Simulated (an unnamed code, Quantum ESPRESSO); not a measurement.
# Li2O (Fm-3m): third-order response, part 3 of 3

Wanted: vibrational spectra of Li2O (Fm-3m) from linear and non-linear response.

Quantum ESPRESSO 8.0 development, patched; DFT LDA, scalar-relativistic, plane waves, PseudoDojo norm-conserving pseudopotentials.

So far. Step 9 (The LO-TO splitting (1 0 0)): The field moves one mode, from 481 to 742 cm⁻¹; the others stay. Step 10 (Modes along a direction of q (0 0 1)): The field moves one mode, from 481 to 742 cm⁻¹; the others stay. The relaxed cell has a = 4.491 Å (conventional setting).

## Step 11: Modes along a direction of q (1 1 1)

dynmat.in

```
 &input
    fildyn='g.dyn',
    asr='simple',
    fileig='dynmat.eig',
    q(1)=1.0,
    q(2)=1.0,
    q(3)=1.0,
 /
```

Launch:

```bash
$ dynmat.x -in dynmat.in > dynmat.out
```

The log of the run:

```text
[banners, grids, parts of the stress and lines that vanish by symmetry left out]
[banner, memory and clock lines left out]
Program DYNMAT v.8.0dev

     Reading Dynamical Matrix from file g.dyn
     ...Force constants read
     ...epsilon and Z* read
     ...Raman cross sections read

     Polarizability (A^3 units)
     multiply by 0.612523 for Clausius-Mossotti correction (not under assume_isolated = 'mt')
         3.420108    0.000000   -0.000000
         0.000000    3.420108   -0.000000
         0.000000   -0.000000    3.420108

     IR activities are in (D/A)^2/amu units
     Raman activities are in A^4/amu units
     multiply Raman by 0.140764 for Clausius-Mossotti correction (not under assume_isolated = 'mt')

# mode   [cm-1]    [THz]      IR          Raman   depol.fact
    1     -0.00   -0.0000    0.0000         0.0000    0.7325
    2     -0.00   -0.0000    0.0000         0.0000    0.7180
[...]
8    562.80   16.8722    0.0000         1.4953    0.7500
    9    741.82   22.2392    9.8128         0.0000    0.7500

[end of the log left out, with the tail of the file of modes that dynmat.x writes under the same name]
```

Zone-centre frequencies as printed; negative means imaginary. Modes:

```tsv
mode	frequency (cm⁻¹)
1	0
2	0
3	0
4	481
5	481
6	562.8
7	562.8
8	562.8
9	741.8
```

The field moves one mode, from 481 to 742 cm⁻¹; the others stay.

## Step 12: Cross-check with the unnamed code

A second program on the same cell, potentials, cutoff and meshes tests the implementation of the phonon response, not its convergence. Its field response is summed in its own way. Its k mesh is centred on Γ.

This step: DFT LDA, scalar-relativistic, plane waves, PseudoDojo norm-conserving pseudopotentials (unnamed code).

input.yaml

```yaml
crystal:
  lattice:
    - [1.5878522162, 0.9167469046, 2.592951811]
    - [-1.5878522162, 0.9167469046, 2.592951811]
    - [0.0, -1.8334938087, 2.5929518112]
  atoms:
    - { symbol: Li, position: [0.25, 0.25, 0.25] }
    - { symbol: Li, position: [0.75, 0.75, 0.75] }
    - { symbol: O, position: [0.0, 0.0, 0.0] }
kpoints:
  mp_grid: { grid: [12, 12, 12] }
hamiltonian:
  xc: lda
  pseudopotentials: { kind: nc, accuracy: standard }
scf:
  occupations: { method: fixed }
output:
  eigenvalues: true
basis:
  ecutwfc: 1142.878
phonons:
  method: dfpt
  dielectric: true
  rigid_motions: translations
  raman: true
```

Launch:

```bash
$ dft run input.yaml --threads 16 --pin off --max-ram 32768MiB --backend cpu --events-out ev --progress --plain --runs-dir out
```

The log of the run:

```text
Warning: basis.ecutwfc = 1142.878 eV is below the records' recommended 1142.878222 eV, and the density's cutoff is lower with it unless basis.ecutrho_ratio is high enough to keep the records' density cutoff: compare with a run at a higher cutoff
Engine: dft, x86_64-unknown-linux-gnu
Pseudopotentials: kind: nc
Pseudopotential: Li, nc, valence charge 3, recommended cutoff 1006.821291 eV (normal), Li.nc.paw (PseudoDojo's, or run here from an input of PseudoDojo's; its table is named by hamiltonian.pseudopotentials.accuracy)
Pseudopotential: O, nc, valence charge 6, recommended cutoff 1142.878222 eV (normal), O.nc.paw (PseudoDojo's, or run here from an input of PseudoDojo's; its table is named by hamiltonian.pseudopotentials.accuracy)
Functional definition: SPW92
  exchange = slater_x
  correlation = pw_c
Crystal: 3 atoms, lattice volume = 22.647 Å³
Basis set: ecut = 1142.878 eV, 1989 PW (Γ), exchange–correlation on 72×72×72 points (8 copies of the dense FFT grid, shifted against one another)
Bands: 10, of which v1, the nominal top of the filled ones, is band 6 counted from 1 (5 counted from 0)
Symmetry: 48 space group operations
k-points: 189 of 1728 (irreducible under 6 space group operations, time reversal used)
Non-local potential: Li, projectors of the file, l = 0: 2, l = 1: 2
Non-local potential: O, projectors of the file, l = 0: 2, l = 1: 2, l = 2: 1
Initial density: superposition of atomic densities (chi_scale 0.1, normalization cell, long waves kept (reshape's long-wave potential 0.00 eV rms))
Initial wavefunctions: pseudopotential atomic-orbital guess
Functional: x = slater, c = lda
SCF iter   1: F=—  HF=-840.380055 eV  |F-HF|=—  |Δ(HF+E_count)|=         —  Δρ=5.91e-2  dr2=4.76e-1  ethr=3.10e-3  ⟨swp⟩=4.0  Hψ=10583  notcnv=0  defer=19
preconditioner: auto → none  [insulator: Δε(μ)=5.355 eV  Ē_g=16.570 eV  n_scr=8 (ndim 8)  ℏωp=22.1 eV  f_vac=0.000  ε∞_Penn≈2.8]
SCF iter   2: F=—  HF=-840.236377 eV  |F-HF|=—  |Δ(HF+E_count)|=   1.44e-1  Δρ=2.98e-2  dr2=9.81e-2  ethr=3.10e-3  ⟨swp⟩=2.0  Hψ=3642  notcnv=0  defer=303
SCF iter   3: F=—  HF=-840.225090 eV  |F-HF|=—  |Δ(HF+E_count)|=   1.13e-2  Δρ=1.90e-2  dr2=7.23e-2  ethr=8.18e-4  ⟨swp⟩=2.0  Hψ=3044  notcnv=0  defer=360
SCF iter   4: F=—  HF=-840.206829 eV  |F-HF|=—  |Δ(HF+E_count)|=   1.83e-2  Δρ=2.32e-3  dr2=2.43e-4  ethr=6.02e-4  ⟨swp⟩=2.5  Hψ=2858  notcnv=0  defer=292
SCF iter   5: F=—  HF=-840.206784 eV  |F-HF|=—  |Δ(HF+E_count)|=   4.53e-5  Δρ=3.48e-4  dr2=3.00e-5  ethr=2.03e-6  ⟨swp⟩=2.4  Hψ=3069  notcnv=0  defer=370
SCF iter   6: F=—  HF=-840.206773 eV  |F-HF|=—  |Δ(HF+E_count)|=   1.12e-5  Δρ=6.25e-5  dr2=5.09e-7  ethr=2.50e-7  ⟨swp⟩=1.7  Hψ=2188  notcnv=0  defer=32
SCF iter   7: F=—  HF=-840.206782 eV  |F-HF|=—  |Δ(HF+E_count)|=   9.24e-6  Δρ=4.90e-6  dr2=3.41e-9  ethr=4.24e-9  ⟨swp⟩=2.3  Hψ=2321  notcnv=0
SCF iter   8: F=-840.206782 eV  HF=-840.206782 eV  |F-HF|=1.36e-12  |Δ(HF+E_count)|=  4.06e-10  Δρ=4.27e-7  dr2=7.83e-12  ethr=1.00e-12  ⟨swp⟩=5.8  Hψ=10953  notcnv=0
SCF 1 converged in 8 iterations: F = -840.206782 eV  dr2 = 7.83e-12
NSCF: frozen V_eff on 1 k-points
DFPT response loops at Γ: preconditioner auto → none (the input reference at scf.mixing.eps_inf says where Resta's filter doesn't serve); β = 0.50; Broyden in place of MSR1
── the response to a field inside a basis, on 12×12×12 k-points: an SCF that follows is theirs, and a resumed run solves both again ──
Bands: 7, of which v1, the nominal top of the filled ones, is band 6 counted from 1 (5 counted from 0)
k-points: 182 of 1728 (irreducible under 12 space group operations)
Initial density: handed on by an earlier stage of this run
Initial wavefunctions: pseudopotential atomic-orbital guess (no wavefunctions were taken with the density)
Eigensolver: Dense (182 Hₖ)
SCF iter   1: F=—  HF=-840.205583 eV  |F-HF|=—  |Δ(HF+E_count)|=         —  Δρ=5.65e-5  dr2=8.12e-8  ethr=1.00e-1
preconditioner: auto → none  [insulator: Δε(μ)=5.071 eV  Ē_g=12.082 eV  n_scr=8 (ndim 8)  ℏωp=22.1 eV  f_vac=0.000  ε∞_Penn≈4.3]
SCF iter   2: F=—  HF=-840.205583 eV  |F-HF|=—  |Δ(HF+E_count)|=   1.85e-7  Δρ=2.79e-5  dr2=2.00e-8  ethr=6.77e-10
SCF iter   3: F=—  HF=-840.205583 eV  |F-HF|=—  |Δ(HF+E_count)|=   6.23e-8  Δρ=1.09e-5  dr2=1.27e-8  ethr=1.67e-10
SCF iter   4: F=-840.205583 eV  HF=-840.205583 eV  |F-HF|=1.48e-11  |Δ(HF+E_count)|=   1.83e-9  Δρ=7.43e-7  dr2=2.76e-11  ethr=1.06e-10
SCF 1 converged in 4 iterations: F = -840.205583 eV  dr2 = 2.76e-11
DFPT response loops at Γ: mixed as the last ones told, above
DFPT response loops at Γ: mixed as the last ones told, above
DFPT response loops at Γ: mixed as the last ones told, above
SCF converged after 8 iterations
Free energy (F): -840.206782 eV
Harris-Foulkes:  -840.206782 eV  (|F-HF|=1.36e-12)
Internal energy: -840.206782 eV  (E = F + TS)
E sigma→0 (E₀):  -840.206782 eV
Fermi energy:    3.019299 eV
--- Per-component energies (eV) ---
  E_band       = -167.628186
  E_kinetic    = 588.339240
  E_local      = -580.295765  (includes V_loc(G=0)·N_el)
  E_nonlocal   = -318.963930
  E_hartree    = 194.369512
  E_xc         = -202.741782
  E_vxc        = -245.446791  (∫ρ·V_xc dr)
  E_ewald      = -520.914056
  E_smearing   = -0.000000  (= −TS)
  E_closure    = 0.000000  (closes the sum)
  Σ components = -840.206782   (vs F -840.206782, Δ=0.00e0)
--- Band table (eV; the first three rows and the last of 189) ---
  k-point 0: bands = ["-38.7080", "-38.2287", "-12.1590", "3.0193", "3.0193", "3.0193", "8.9340", "15.1179", "15.1179", "15.1179"]
  k-point 1: bands = ["-38.6984", "-38.2355", "-12.1465", "2.7627", "2.9810", "2.9810", "9.1136", "15.1698", "15.2338", "15.2338"]
  k-point 2: bands = ["-38.6703", "-38.2558", "-12.1110", "2.1227", "2.8798", "2.8798", "9.5927", "15.2457", "15.4921", "15.4921"]
  k-point 188: bands = ["-38.4480", "-38.4460", "-11.9447", "0.0194", "2.5109", "2.5109", "12.6603", "13.5868", "15.2892", "15.2892"]
--- Phonons (Γ-DFPT): 2 representative perturbations + reference, on 189 of 1728 k-points (Σ response iterations 7) ---
  k mesh reduced under 6 symmetry operations, with k and −k counted as one. Each operation leaves every solved perturbation unchanged. A smaller set is not considered because the run solves the response to a homogeneous field
  ASR residual: 2.094e-4 → 0.000e0 eV/Å²; symmetrization residual: 4.501e-6 eV/Å²
  ASR residual per site (eV/Å²): 3.19e-5 3.19e-5 2.09e-4
  Γ frequencies (cm⁻¹): 0.00 0.00 0.00 481.02 481.02 481.02 562.83 562.83 562.83
  ε∞ (high-frequency dielectric tensor):
        2.897766     0.000000     0.000000
       -0.000000     2.897766    -0.000000
        0.000000    -0.000000     2.897766
  ε⁰ (static dielectric tensor: ions relaxed, cell fixed):
        6.891801    -0.000000    -0.000000
       -0.000000     6.891801    -0.000000
       -0.000000    -0.000000     6.891801
  ε⁰ − ε∞ (ionic part):
        3.994036    -0.000000    -0.000000
       -0.000000     3.994036    -0.000000
       -0.000000    -0.000000     3.994036
  softest optical mode at Γ: 481.02 cm⁻¹; the repairs (sum rule, projections) moved no ω² at Γ by more than (2.27 cm⁻¹)²
  Born effective charges Z* (e; rows j = field, columns β = displacement):
    site 0:
         0.88897   -0.00000   -0.00000
         0.00000    0.88897   -0.00000
        -0.00000   -0.00000    0.88897
    site 1:
         0.88897   -0.00000   -0.00000
        -0.00000    0.88897   -0.00000
         0.00000   -0.00000    0.88897
    site 2:
        -1.77793    0.00000    0.00000
        -0.00000   -1.77793    0.00000
         0.00000    0.00000   -1.77793
  Z* charge neutrality: 2.916e-5 e pre-enforcement
  k-mesh period / interband length: 38.1 Å / 1.08 Å = 35.27 at k = (0.0000, -0.5000, -0.5000), direct gap 6.556 eV — 14 or more, which is no proof of convergence
  Raman tensors (in the event stream and the table raman_tensors.tsv): an entry may err by 1.3e-4 Å², one of the second-order susceptibility by 4.6e-21 pm/V (basis, points and sum rule); their sum over the sites missed zero by 1.665e-16 Å² ahead of its enforcement
  optical modes at Γ without the LO–TO term, one row a degenerate level:
      ω (cm⁻¹)  modes    IR ((D/Å)²/amu)  static Raman (Å⁴/amu)  depolarisation
        481.02      3            29.4372                 0.0000               —
        562.83      3             0.0000                 4.4861           0.750
  optical modes at Γ + LO–TO along q̂ = [1.0000, 0.0000, 0.0000]:
      ω (cm⁻¹)  modes    IR ((D/Å)²/amu)  static Raman (Å⁴/amu)  depolarisation
        481.02      2            19.6248                 0.0000               —
        562.83      3             0.0000                 4.4861           0.750
        741.81      1             9.8124                 0.0000               —
  optical modes at Γ + LO–TO along q̂ = [0.0000, 1.0000, 0.0000]:
      ω (cm⁻¹)  modes    IR ((D/Å)²/amu)  static Raman (Å⁴/amu)  depolarisation
        481.02      2            19.6248                 0.0000               —
        562.83      3             0.0000                 4.4861           0.750
        741.81      1             9.8124                 0.0000               —
  optical modes at Γ + LO–TO along q̂ = [0.0000, 0.0000, 1.0000]:
      ω (cm⁻¹)  modes    IR ((D/Å)²/amu)  static Raman (Å⁴/amu)  depolarisation
        481.02      2            19.6248                 0.0000               —
        562.83      3             0.0000                 4.4861           0.750
        741.81      1             9.8124                 0.0000               —
```

It took 21 s on 16 threads; peak memory 1.7 GiB; 4.3 min of CPU time.

Numbers from this step:

```yaml
sum_rule_residual_before_enforcement: 2.09e-4 eV/Å²
miss_of_the_charge_sum_rule: 2.92e-5 e
```

Transverse modes. Infrared lines, with heights relative to the strongest:

```tsv
position (cm⁻¹)	label	IR intensity ((D/Å)²/amu), degenerate modes summed, relative
481	T1u	100
563	T2g	0.0
```

Activity x (w_L - w)^4 (n + 1)/w, 532 nm, 300 K. Lines of the Raman spectrum (strongest = 100):

```tsv
position (cm⁻¹)	label	Stokes intensity, strongest 100
481	T1u	0.0
563	T2g	100
```

## Step 13: The two compared: QE PseudoDojo and the unnamed code, PseudoDojo

Worked out from the results:

```
root-mean-square difference : 0.02 cm⁻¹
largest difference          : 0.03 cm⁻¹
```

Frequencies side by side, by row:

```tsv
q (reciprocal lattice)	mode	QE PseudoDojo (cm⁻¹)	unnamed code, PseudoDojo (cm⁻¹)
0 0 0	1	0	0
0 0 0	2	0	0
0 0 0	3	0	0
0 0 0	4	481	481
0 0 0	5	481	481
0 0 0	6	481	481
0 0 0	7	562.8	562.8
0 0 0	8	562.8	562.8
0 0 0	9	562.8	562.8
```

The two runs side by side. Further quantities:

```tsv
quantity	QE PseudoDojo	unnamed code, PseudoDojo
mean ε∞	2.898	2.898
largest Born charge in size (e; the first before, the second after the charge sum rule)	1.778	1.778
summed IR intensity ((D/Å)²/amu)	29.44	29.44
summed Raman activity (Å⁴/amu)	4.49	4.49
```

At the zone centre the largest difference (acoustic modes at Γ apart) is 0.005 % of the highest mode.

## Step 14: Summary of results

```json
{"space group after relaxation": "Fm-3m", "volume per atom": "7.55 Å³", "gap on the k-mesh": "4.98 eV", "highest optical zone-centre mode (no LO-TO term)": "562.8 cm⁻¹", "lowest optical zone-centre mode": "481.0 cm⁻¹", "highest mode moved by the LO-TO term": "741.8 cm⁻¹", "mean high-frequency dielectric constant": "2.90", "largest Born charge in size (third of the trace)": "1.78 e", "mean static dielectric constant": "6.89", "imaginary optical modes at the zone centre (no q mesh in this session)": "none", "largest difference from the unnamed code, PseudoDojo": "0.03 cm⁻¹"}
```

What this shows: The largest Raman activity of Li2O (Fm-3m) lies at 563 cm⁻¹ and the strongest infrared line at 481 cm⁻¹ (transverse modes). At the LDA level the optical modes of Li2O (Fm-3m) at the zone centre (no LO-TO term) run from 481 to 563 cm⁻¹. Along the directions run, the highest mode that the macroscopic field moves lies at 742 cm⁻¹. Lattice motion raises the mean dielectric constant from 2.898 to 6.892. The Born charge of Li is 0.8890 e against a formal charge of +1, somewhat under it. Of the 6 optical modes, 3 are infrared active alone and 3 are Raman active alone; inversion symmetry keeps the two sets apart. QE PseudoDojo and the unnamed code, PseudoDojo agree to 0.03 cm⁻¹ (0.005 % of the highest mode compared) on all solved modes but the acoustic ones at Γ, without the LO-TO term. These are harmonic frequencies at zero temperature: anharmonic shifts and linewidths and thermal expansion are left out. The build is a development version in which the Raman tensors of release 7.5 are mended; dynmat.x leaves out the electro-optic term of LO lines.

[Host names and launcher messages were left out of these logs when they were recorded.]

[Logs are printed without paths, hosts, clocks, repeated set-up lines and the standing remarks that a program may print on its own settings, such as how far it seeks lower states.]

[Hosts, paths, dates, database ids (printed as entryN), source tags and the programs' standing remarks are cut or masked in the printed files.]
